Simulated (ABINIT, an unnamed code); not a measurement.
# Converging GW for BiOCl (P4/nmm) in ABINIT

Aim: raise bands and screening cutoff together for BiOCl (P4/nmm) and follow gap and time.

Program: ABINIT 10.8.3. Level of theory: PBEsol and many-body steps on it, plane waves. Results are calculated unless marked as measured.

Report form: the programs' logs are mostly left out.

**1. The structure**

It takes space group P4/nmm (No. 129, tetragonal). The conventional cell has a = 3.886 Å, b = 3.886 Å, c = 7.349 Å, α = 90.00°, β = 90.00°, γ = 90.00°. Nearest to Bi lie 4 O at 2.31 Å and 4 Cl at 3.06 Å. Nearest to Cl lie 4 Bi at 3.06 Å. Nearest to O lie 4 Bi at 2.31 Å. Farther neighbours and most contacts between anions are not listed.

Structure file:

```cif
data_structure
_symmetry_space_group_name_H-M 'P4/nmm:1'
_symmetry_Int_Tables_number 129
_cell_length_a 3.8855
_cell_length_b 3.8855
_cell_length_c 7.3489
_cell_angle_alpha 90.000
_cell_angle_beta 90.000
_cell_angle_gamma 90.000
_cell_volume 110.95
loop_
_atom_site_label
_atom_site_type_symbol
_atom_site_symmetry_multiplicity
_atom_site_Wyckoff_symbol
_atom_site_fract_x
_atom_site_fract_y
_atom_site_fract_z
_atom_site_occupancy
Bi1 Bi 2 c 0.50000 0.00000 0.32904 1
Cl1 Cl 2 c 0.00000 0.50000 0.14720 1
O1 O 2 b 0.00000 0.00000 0.50000 1
```

The cell and positions come from the Crystallography Open Database and are kept as given unless a step says otherwise. Spin-orbit coupling is left out unless a step names it.

**2. Empty states on the mesh, 4×4×2 mesh, 360 bands**

This step: ABINIT 10.8.3; DFT, PBEsol, plane waves, norm-conserving pseudopotentials.

The sums over transitions need many empty states on a uniform mesh; this step solves for them.

The input, run.abi:

```
acell 3*1.0 Angstrom
rprim 
  3.885510000000 0.000000000000 0.000000000000
  0.000000000000 3.885510000000 0.000000000000
  0.000000000000 0.000000000000 7.348900000000
ntypat 3
znucl 83 17 8
natom 6
typat 1 1 2 2 3 3
xred 
  0.500000000000 0.000000000000 0.329040000000
  0.000000000000 0.500000000000 0.670960000000
  0.000000000000 0.500000000000 0.147200000000
  0.500000000000 0.000000000000 0.852800000000
  0.000000000000 0.000000000000 0.500000000000
  0.500000000000 0.500000000000 0.500000000000
pp_dirpath "pseudos"
pseudos "Bi.upf, Cl.upf, O.upf"
ecut 42
ngkpt 4 4 2
nshiftk 1
shiftk 0 0 0
kptopt 1
chksymbreak 0
iscf -2
irdden 1
istwfk *1
nband 360
nbdbuf 32
tolwfr 1e-09
nstep 60
prtvol 0
indata_prefix "in"
outdata_prefix "out"
tmpdata_prefix "tmp"
```

Run with:

```bash
$ OMP_NUM_THREADS=1 mpirun -n 4 abinit run.abi > log
```

Run time: 9.2 min. Hardware: 4 MPI ranks of AMD EPYC 9R45, shared host; peak memory 1.1 GiB.

This step gave:

| Quantity | Value |
| --- | --- |
| gap | 2.623 eV |
| k of the valence top | 0.5, 0, 0.5 |
| k of the conduction bottom | 0, 0, 0.5 |
| least direct gap | 2.927 eV |
| k points computed | 12 |
| lowest point of the top converged band, above the valence top | 99.5387 eV |

On this mesh the gap is 2.623 eV.

The density comes from a self-consistent run that is not shown.

**3. Screening, 4×4×2 mesh, 72 bands, screening to 76.2 eV**

The RPA dielectric matrix is built and inverted for each q.

This step: RPA screening on PBEsol, plane waves, norm-conserving pseudopotentials.

run.abi, as its differences from that of step 2:

```diff
@@ -24,10 +24,11 @@
 chksymbreak 0
-iscf -2
-irdden 1
 istwfk *1
-nband 360
-nbdbuf 32
-tolwfr 1e-09
-nstep 60
-prtvol 0
+occopt 1
+irdwfk 1
+optdriver 3
+nband 72
+ecuteps 2.8
+inclvkb 2
+awtr 1
+symchi 1
 indata_prefix "in"
```

The job ended after 49 s (4 MPI ranks; peak memory 2.4 GiB).

This step gave:

| Quantity | Value |
| --- | --- |
| ε∞ with local fields, on this mesh, along the program's q direction | 6.043 |
| the same without local fields | 6.778 |
| plasma frequency | 29.91 eV |
| plane waves in the screening matrix | 167 |

Local fields lower ε∞ by 11 %. On a Γ-centred mesh this coarse the value itself is usually too large, while a short band sum pulls it down.

**4. 72 bands, 76.2 eV**

The self-energy is evaluated for the states that the input lists, and the levels follow from it, in one-shot runs by the linearised quasiparticle equation.

This step: G0W0 on PBEsol, plane waves, norm-conserving pseudopotentials.

run.abi, as its differences from that of step 3:

```diff
@@ -27,8 +27,19 @@
 irdwfk 1
-optdriver 3
+optdriver 4
 nband 72
+gwcalctyp 0
+ecutsigx 42
+symsigma 1
+nkptgw 3
+kptgw 
+  0.5000000000 0.0000000000 0.5000000000
+  0.0000000000 0.0000000000 0.5000000000
+  0.0000000000 0.0000000000 0.0000000000
+bdgw 
+  35 38
+  35 38
+  35 38
 ecuteps 2.8
-inclvkb 2
-awtr 1
-symchi 1
+irdscr 1
+ppmodel 1
 indata_prefix "in"
```

It took 9.8 s on 4 MPI ranks; peak memory 2.3 GiB; 39 s of CPU time.

Numbers from this step:

```
G0W0 gap on the points computed              : 3.779 eV
starting gap on the mesh                     : 2.623 eV
k of the valence top                         : 0.5, 0, 0.5
k of the conduction bottom                   : 0, 0, 0.5
Z at the valence top                         : 0.793
Z at the conduction bottom                   : 0.837
least direct G0W0 gap on the computed points : 3.932 eV
```

The gap on the mesh goes from 2.62 eV to 3.78 eV, a correction of +1.16 eV.

**5. Screening, 4×4×2 mesh, 155 bands, screening to 141.5 eV**

This step: RPA screening on PBEsol, plane waves, norm-conserving pseudopotentials.

run.abi, as its differences from that of step 4:

```diff
@@ -27,19 +27,8 @@
 irdwfk 1
-optdriver 4
-nband 72
-gwcalctyp 0
-ecutsigx 42
-symsigma 1
-nkptgw 3
-kptgw 
-  0.5000000000 0.0000000000 0.5000000000
-  0.0000000000 0.0000000000 0.5000000000
-  0.0000000000 0.0000000000 0.0000000000
-bdgw 
-  35 38
-  35 38
-  35 38
-ecuteps 2.8
-irdscr 1
-ppmodel 1
+optdriver 3
+nband 155
+ecuteps 5.2
+inclvkb 2
+awtr 1
+symchi 1
 indata_prefix "in"
```

Elapsed: 2.9 min, on 4 MPI ranks; peak memory 3.6 GiB.

Numbers from this step:

| Property | Result |
| --- | --- |
| ε∞ with local fields, on this mesh, along the program's q direction | 6.028 |
| the same without local fields | 6.902 |
| plasma frequency | 29.91 eV |
| plane waves in the screening matrix | 427 |

**6. 155 bands, 141.5 eV**

This step: G0W0 on PBEsol, plane waves, norm-conserving pseudopotentials.

run.abi, as its differences from that of step 5:

```diff
@@ -27,8 +27,19 @@
 irdwfk 1
-optdriver 3
+optdriver 4
 nband 155
+gwcalctyp 0
+ecutsigx 42
+symsigma 1
+nkptgw 3
+kptgw 
+  0.5000000000 0.0000000000 0.5000000000
+  0.0000000000 0.0000000000 0.5000000000
+  0.0000000000 0.0000000000 0.0000000000
+bdgw 
+  35 38
+  35 38
+  35 38
 ecuteps 5.2
-inclvkb 2
-awtr 1
-symchi 1
+irdscr 1
+ppmodel 1
 indata_prefix "in"
```

The job ended after 45 s (4 MPI ranks; peak memory 2.9 GiB).

Numbers from this step:

```yaml
g0w0_gap_on_the_points_computed: 3.773 eV
starting_gap_on_the_mesh: 2.623 eV
k_of_the_valence_top: 0.5, 0, 0.5
k_of_the_conduction_bottom: 0, 0, 0.5
z_at_the_valence_top: 0.793
z_at_the_conduction_bottom: 0.834
least_direct_g0w0_gap_on_the_computed_points: 3.784 eV
```

Against G0W0 in ABINIT (4×4×2 mesh, 72 bands, screening to 76.2 eV, Godby-Needs plasmon pole), the gap moves by −0.006 eV.

**7. Screening, 4×4×2 mesh, 328 bands, screening to 217.7 eV**

This step: RPA screening on PBEsol, plane waves, norm-conserving pseudopotentials.

run.abi, as its differences from that of step 6:

```diff
@@ -27,19 +27,8 @@
 irdwfk 1
-optdriver 4
-nband 155
-gwcalctyp 0
-ecutsigx 42
-symsigma 1
-nkptgw 3
-kptgw 
-  0.5000000000 0.0000000000 0.5000000000
-  0.0000000000 0.0000000000 0.5000000000
-  0.0000000000 0.0000000000 0.0000000000
-bdgw 
-  35 38
-  35 38
-  35 38
-ecuteps 5.2
-irdscr 1
-ppmodel 1
+optdriver 3
+nband 328
+ecuteps 8
+inclvkb 2
+awtr 1
+symchi 1
 indata_prefix "in"
```

Wall time 29 min (4 MPI ranks); peak memory 6.3 GiB.

This step gave:

```
ε∞ with local fields, on this mesh, along the program's q direction : 6.012
the same without local fields                                       : 6.915
plasma frequency                                                    : 29.91 eV
plane waves in the screening matrix                                 : 813
```

**8. 328 bands, 217.7 eV**

This step: G0W0 on PBEsol, plane waves, norm-conserving pseudopotentials.

run.abi, as its differences from that of step 7:

```diff
@@ -27,8 +27,19 @@
 irdwfk 1
-optdriver 3
+optdriver 4
 nband 328
+gwcalctyp 0
+ecutsigx 42
+symsigma 1
+nkptgw 3
+kptgw 
+  0.5000000000 0.0000000000 0.5000000000
+  0.0000000000 0.0000000000 0.5000000000
+  0.0000000000 0.0000000000 0.0000000000
+bdgw 
+  35 38
+  35 38
+  35 38
 ecuteps 8
-inclvkb 2
-awtr 1
-symchi 1
+irdscr 1
+ppmodel 1
 indata_prefix "in"
```

Run time: 5.5 min. Hardware: 4 MPI ranks; peak memory 6.7 GiB.

Numbers from this step:

```yaml
g0w0_gap_on_the_points_computed: 3.812 eV
starting_gap_on_the_mesh: 2.623 eV
k_of_the_valence_top: 0, 0, 0.5
k_of_the_conduction_bottom: 0, 0, 0.5
least_direct_g0w0_gap_on_the_computed_points: 3.812 eV
```

Against G0W0 in ABINIT (4×4×2 mesh, 155 bands, screening to 141.5 eV, Godby-Needs plasmon pole), the gap moves by +0.039 eV.

**9. The runs together**

Times are wall times on 4 MPI ranks of AMD EPYC 9R45, shared host, good to a factor of about two. A run's time includes the screening step that it read.

```tsv
run	mesh	bands	screening cutoff (eV)	DFT gap (eV)	gap on the mesh (eV)	direct (eV)	ε∞ used	time
72 bands, 76.2 eV	4×4×2	72	76.2	2.623	3.779	3.932	6.04	59 s
155 bands, 141.5 eV	4×4×2	155	141.5	2.623	3.773	3.784	6.03	3.6 min
328 bands, 217.7 eV	4×4×2	328	217.7	2.623	3.812	3.812	6.01	34 min
```

**10. What came out**

| Item | Value |
| --- | --- |
| 72 bands, 76.2 eV | 3.779 eV |
| 155 bands, 141.5 eV | 3.773 eV |
| 328 bands, 217.7 eV | 3.812 eV |
| known limits | not at the basis limit; no spin-orbit coupling; coarse k mesh |

In words: From the first rung to the last the gap moves by +0.03 eV for 35 times the time. The gap turns back along the series, so no limit is drawn from it. In the G0W0 runs levels were corrected at 3 k points alone, so a gap called «on the mesh» is the least over those, and an edge elsewhere would be missed. A denser mesh or path gives a starting gap of 2.55 eV: the GW mesh misses a band edge, so its gaps are not the fundamental one. The 4×4×2 mesh is coarse for this cell, which bears on the long-range parts of exchange and screening. Where an edge is built on 6p states of lead, bismuth or thallium, scalar-relativistic gaps usually stand too wide, by a few tenths to over one eV. The many-body steps are scalar-relativistic: spin-orbit coupling is not in them.

[Paths, hosts, dates, memory and timing lines, banners, echoed tables and standing remarks are left out of the program output.]

[Logs are printed without paths, hosts, clocks, repeated set-up lines and the standing remarks that a program may print on its own settings, such as how far it seeks lower states.]

[Runs of the session that timed out or met a known fault of the program may be left out.]

[Hosts, paths, dates, database ids (printed as entryN), source tags and the programs' standing remarks are cut or masked in the printed files.]

[G0W0 gaps are taken among the corrected bands and points alone; a level outside them can change the order at an edge.]

[Where the unnamed code stands beside ABINIT at settings called matched, ABINIT's density can come from a denser mesh and the files from another edition; pairs whose starting gaps differed by over 0.03 eV were left out, so agreement reads better than it is.]
